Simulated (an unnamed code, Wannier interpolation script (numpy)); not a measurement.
# Strain and the Hall conductivities of Os, part 2 of 2

How sensitive is the Hall response of Os to the lattice?

unnamed code; PBE, plane waves, spinors with spin–orbit coupling; Wannier interpolation.

So far, spin Hall conductivity: step 4 (sums over the zone) -51; step 7 (Berry-phase sums) -131.

## Step 8: Self-consistent run, the unnamed code

Level of this step: PBE plane-wave DFT on spinors with spin-orbit coupling, PAW potentials (unnamed code).

The cell is changed (volume strain -0.060, counted from the unstrained cell), and the chain is run anew.

The cell differs from the one that the last finished run ended in (c 4.492 → 4.232 Å; other edges change by under 0.2 %).

File input.yaml:

```yaml
crystal:
  lattice:
    - [2.67828638, 0.0, 0.0]
    - [-1.33914319, 2.31946404, 0.0]
    - [0.0, 0.0, 4.23151811]
  atoms:
    - { symbol: Os, position: [0.3333333333, 0.6666666667, 0.25] }
    - { symbol: Os, position: [0.6666666667, 0.3333333333, 0.75] }
kpoints:
  mp_grid: { grid: [9, 9, 5] }
  band_path:
    path:
      - [0.0, 0.0, 0.0]
      - [0.5000000003, -4.0e-10, 0.0]
      - [0.3333333335, 0.3333333327, 0.0]
      - [0.0, 0.0, 0.0]
      - [0.0, 0.0, 0.5]
      - [0.5000000003, -4.0e-10, 0.5]
    npoints: 15
scf:
  occupations: { method: fermi_dirac, width: 0.05 }
  n_extra_bands: 22
  max_iter: 120
hamiltonian:
  xc: pbe
magnetization:
  noncollinear: true
  spin_orbit: true
output:
  write_bands: true
  eigenvalues: true
checkpoint:
  write: ck
```

On the command line:

```
> dft run input.yaml --threads 4 --pin off --max-ram 9216MiB --backend cpu --events-out ev --progress --plain --runs-dir out
```

Numbers of over 12 decimals in the logs are rounded to 6 here.

The program printed:

```text
[...]
Crystal: 2 atoms, lattice volume = 26.287 Å³
Basis set: ecut = 420 eV, 537 PW (Γ)
Bands: 54, of which v1, the nominal top of the filled ones, is band 32 counted from 1 (31 counted from 0)
Symmetry: 24 space group operations + 24 with time reversal
[...]
k-points: 36 of 405
Projection manifold: j_resolved (fully-relativistic pseudo-atomic orbitals)
[...]
k-point 0: bands = [... 28 lower, 26.0374, 26.0374, 26.3392, 26.3392, 26.7195, 26.7195, 27.9591, 27.9591, ... 18 higher]
  k-point 1: bands = [... 28 lower, 25.6258, 25.6258, 26.5715, 26.5715, 27.0585, 27.0585, 27.3275, 27.3275, ... 18 higher]
  k-point 2: bands = [... 28 lower, 24.7203, 24.7203, 25.0890, 25.0890, 28.3944, 28.3944, 28.6262, 28.6262, ... 18 higher]
  k-point 35: bands = [... 28 lower, 26.2438, 26.2438, 27.2036, 27.2036, 29.8396, 29.8396, 29.9278, 29.9278, ... 18 higher]
[key lines of the parts left out:]
SCF converged after 7 iterations
Magnetization: |M| = 0.0000 μB,  M = (+0.0000, +0.0000, +0.0000) μB
Free energy (F): -22827.441315 eV
Fermi energy:    28.263579 eV
```

The job ended after 4.9 s (4 threads of Intel Xeon Platinum 8488C (Sapphire Rapids), shared host; peak memory 0.48 GiB).

Numbers from this step:

```
Fermi energy : 28.26 eV
```

The run, held to time reversal, converged; its Fermi energy lies at 28.26 eV on this program's zero.

## Step 9: Overlaps and projections

The Wannier step is made anew for this run.

Trial orbitals: Os 6s, Os 6p and Os 5d (36 spinor functions). The windows are counted from the Fermi energy of the run before: outer to 44.7 eV above it, frozen to 3.0 eV.

input.yaml, the sections that differ from step 8:

```yaml
kpoints:
  mp_grid: { grid: [9, 9, 5] }
checkpoint:
  read: ck
output:
  wannier:
    kmesh: [6, 6, 3]
    projections:
      - { species: Os, l: s, shell: 6 }
      - { species: Os, l: p, shell: 6 }
      - { species: Os, l: d, shell: 5 }
    seedname: w
    disentanglement:
      window: [16.4, 72.93]
      frozen_window: [16.4, 31.26]
      conv_tol: 1.0e-07
      mix: 0.5
    minimise: true
    conv_tol: 1.0e-05
    max_iter: 1500
    write_tb: true
# crystal, scf, hamiltonian, magnetization: as in step 8
```

The program printed:

```text
[...]
Crystal: 2 atoms, lattice volume = 26.287 Å³
Basis set: ecut = 420 eV, 537 PW (Γ)
Bands: 54, of which v1, the nominal top of the filled ones, is band 32 counted from 1 (31 counted from 0)
Symmetry: 24 space group operations + 24 with time reversal
[...]
k-points: 36 of 405
Projection manifold: j_resolved (fully-relativistic pseudo-atomic orbitals)
[...]
k-point 1: bands = [... 28 lower, 25.6258, 25.6258, 26.5715, 26.5715, 27.0585, 27.0585, 27.3275, 27.3275, ... 18 higher]
  k-point 2: bands = [... 28 lower, 24.7203, 24.7203, 25.0890, 25.0890, 28.3944, 28.3944, 28.6262, 28.6262, ... 18 higher]
  k-point 35: bands = [... 28 lower, 26.2438, 26.2438, 27.2036, 27.2036, 29.8396, 29.8396, 29.9278, 29.9278, ... 18 higher]
[...]
[key lines of the parts left out:]
SCF converged after 2 iterations
Magnetization: |M| = 0.0000 μB,  M = (+0.0000, +0.0000, +0.0000) μB
Free energy (F): -22827.441315 eV
Fermi energy:    28.263570 eV
```

It took 28 s on 4 threads; peak memory 0.87 GiB; 83 s of CPU time.

Read from the output:

```yaml
gauge_invariant_spread: 30.30 Å²
total_spread: 38.75 Å²
line_searches_of_the_spread: 64
subspace_iterations: 107
mean_miss_of_frozen_states_between_mesh_points: 0.003607 eV
```

## Step 10: Interpolation on dense meshes

The script again builds its own model from the overlaps and sums it.

File berry.in:

```
seed = w
model = projections
fermi_energy = 28.26358
temperature = 100
threads = 4
electrons = 16
meshes = 30 30 15  60 60 30  96 96 48
reduce_mesh = true
outer_window = 16.4 71.90
frozen_window = 16.4 31.26
subspace_iterations = 15
spread_steps = 150
start = atomic
broadening = 0.05
bands_file = bands.tsv
path = 0 0 0  0.5 -4e-10 0  0.33333333 0.33333333 0  0 0 0  0 0 0.5  0.5 -4e-10 0.5
check_window = 1.5
```

On the command line:

```
> python berry.py berry.in
```

The program printed:

```text
Wannier interpolation of Berry-phase quantities

 bands 88, functions 36, k-points 108 (6 6 3), neighbours 8
 states in the outer window: 64 to 70; frozen: 18 to 24
 subspace: Omega_I = 30.7192 A^2 after 15 iterations; least singular value of the projections 4.66e-02; spread descent 150 steps; share on the trial orbitals 0.9892
 total spread 39.9460 A^2
   n      centre (A)                     spread (A^2)
   1    0.1885    2.0305    0.9522     1.1039
   2    0.1862    2.0265    0.9532     1.1063
   3    1.1424    0.2936    3.0715     1.1024
   4    1.5250    0.2965    3.0655     1.1064
   5    0.0240    1.8432    1.5813     1.1794
   6    0.0472    1.8427    1.5824     1.1747
[...]
sums are averaged over 48 operations of the point group (24 with time reversal)
 Fermi level of the model for 16 electrons at 100 K: 28.1250 eV (-139 meV from the typed one)

 bands on the path within 1.5 eV of the Fermi level: miss against the run's own, r.m.s. 26.1 meV, largest 153 meV (562 levels)
 model ready after 55 s

 anomalous Hall conductivity at the Fermi level (S/cm)
   mesh            T = 0: yz          zx          xy    |  T: yz          zx          xy       seconds   points summed
   30   30   15          0.0         0.0         0.0  |         0.0         0.0         0.0      17.3     13500
   60   60   30          0.0         0.0         0.0  |         0.0         0.0         0.0      10.3      9072
   96   96   48          0.0         0.0         0.0  |         0.0         0.0         0.0      35.9     29160
 mesh 30 30 15: spin Hall z:xy x:yz y:zx     -85.0    -276.4    -167.0; orbital    5784.2    6844.5    5575.6; Nernst   0.000   0.000   0.000
 mesh 60 60 30: spin Hall z:xy x:yz y:zx     -55.8    -239.7     -99.7; orbital    5787.5    6809.3    5506.4; Nernst   0.000   0.000   0.000
 mesh 96 96 48: spin Hall z:xy x:yz y:zx     -70.2    -231.1    -133.6; orbital    5784.2    6816.7    5525.3; Nernst   0.000   0.000   0.000
 largest part removed by the averaging on the shifted mesh 30 30 15 (noise of model and mesh): ahc 3, shc 37, ohc 64

 at the Fermi level, T = 100 K: states below 16.004, density of states 1.088 /eV a cell
[...]
plasma energies xx yy zz (eV):    8.252    8.252    9.487
[...]
spin Hall conductivity ((hbar/e) S/cm); rows current, columns field
   x         0.0        0.0        0.0
             0.0        0.0     -231.1
             0.0      133.6        0.0
   y         0.0        0.0      231.1
             0.0        0.0        0.0
          -133.6        0.0        0.0
   z         0.0      -70.2        0.0
            70.2        0.0        0.0
             0.0        0.0        0.0
 orbital (atom-centred) Hall conductivity ((hbar/e) S/cm); rows current, columns field
   x         0.0        0.0        0.0
             0.0        0.0     6816.7
             0.0    -5525.3        0.0
   y         0.0        0.0    -6816.7
             0.0        0.0        0.0
          5525.3        0.0        0.0
   z         0.0     5784.2        0.0
         -5784.2        0.0        0.0
             0.0        0.0        0.0
[...]
done after 118 s
```

Run time: 2 min. Hardware: 4 threads; peak memory 0.55 GiB.

Counting electrons on the dense mesh moves the Fermi energy by -139 meV from the typed one; the mesh and smearing of the self-consistent run and the miss of the model all enter. All sums of the script use the moved value.

The model follows the run's bands within 1.5 eV of the Fermi energy to 26 meV r.m.s. and 153 meV at worst, inside the 50 and 400 meV that were set as limits.

On the meshes from coarse to fine the spin Hall component z:xy at 100 K reads -85, -56 and -70 (hbar/e) S/cm. The last step changes it by about 21 %, so the sum is not converged.

## Step 11: Trends

```tsv
run	spin Hall conductivity ((hbar/e) S/cm)	miss along the path near the Fermi energy, r.m.s. (eV)	core-minutes
unstrained	-51	0.0199	9.3
axial strain +0.040	-131	0.0136	8.4
volume strain -0.060	-70	0.0261	10
```

The runs together, line y:zx. Spin Hall conductivity, y:zx against shift of the Fermi energy, zero at the neutral filling; values in (hbar/e) S/cm:

```tsv
shift of the Fermi energy (eV)	unstrained	axial strain +0.040	volume strain -0.060
-1.50	-376	-469	-298
-1.40	-301	-414	-137
-1.30	-185	-330	-65
-1.20	-57	-294	64.6
-1.10	38	-319	-17.3
-1.00	-35.6	-307	-63.1
-0.90	-55.5	-258	-130
-0.80	-163	-216	-160
-0.65	-198	-207	-204
-0.55	-180	-199	-192
-0.45	-171	-180	-162
-0.35	-182	-164	-172
-0.25	-165	-141	-194
-0.15	-126	-102	-138
-0.05	-146	-66.5	-171
0.00	-109	-67.1	-134
0.05	-148	-43.7	-160
0.15	-107	-17.1	-136
0.25	-99	1.9	-136
0.35	-65	46.9	-109
0.45	63.2	146	-7.2
0.55	209	284	97.8
0.65	272	403	213
0.80	362	391	280
0.90	457	430	320
1.00	671	466	366
1.10	539	364	528
1.20	455	410	425
1.30	530	484	422
1.40	630	574	429
1.50	721	673	513
```

The three components z:xy, x:yz and y:zx, in (ħ/e) S/cm:

```tsv
run	z:xy	x:yz	y:zx
unstrained	-51	-258	-109
axial strain +0.040	-131	-462	-67
volume strain -0.060	-70	-231	-134
```

## Step 12: Summary of results

| Item | Value |
| --- | --- |
| spin Hall conductivity z:xy, unstrained | -51 (hbar/e) S/cm, in doubt |
| spin Hall conductivity z:xy, axial strain +0.040 | -131 (hbar/e) S/cm |
| spin Hall conductivity z:xy, volume strain -0.060 | -70 (hbar/e) S/cm, in doubt |

**Reading.** The component that moves most, x:yz, spans -462 to -231 (ħ/e) S/cm over the 3 runs whose values stand, and z:xy spans -131 to -51. Atoms moved with the cell and were not relaxed. In doubt for unstrained: the spin Hall value (not converged in the mesh; on the coarsest mesh the averaging over the point group removed a part that isn't small against it). In doubt for volume strain -0.060: the spin Hall value (not converged in the mesh). The key l_leaves_out is set in some of the runs alone, so the orbital Hall values in their logs rest on different operators. Some of the Wannier steps also ran the program's own minimisation, which adds to their cost and isn't used in the sums. Axial strain changes the main axis by the stated share at fixed volume. Only the intrinsic part is computed; wherever there are carriers, scattering adds side-jump and skew parts of either sign.

[Logs and program files are shortened in this print: banners, set-up blocks, solver, clock and traceback lines can be left out without a mark of their own.]

[Logs are printed without paths, hosts, clocks, repeated set-up lines and the standing remarks that a program may print on its own settings, such as how far it seeks lower states.]

[Hosts, paths, dates, database ids (printed as entryN), source tags and the programs' standing remarks are cut or masked in the printed files.]

[Where a cell is said to come from a database of computed structures, the database is the Materials Project.]

[Lattice constants of own cells that a recipe calls measured were typed without a cited source.]
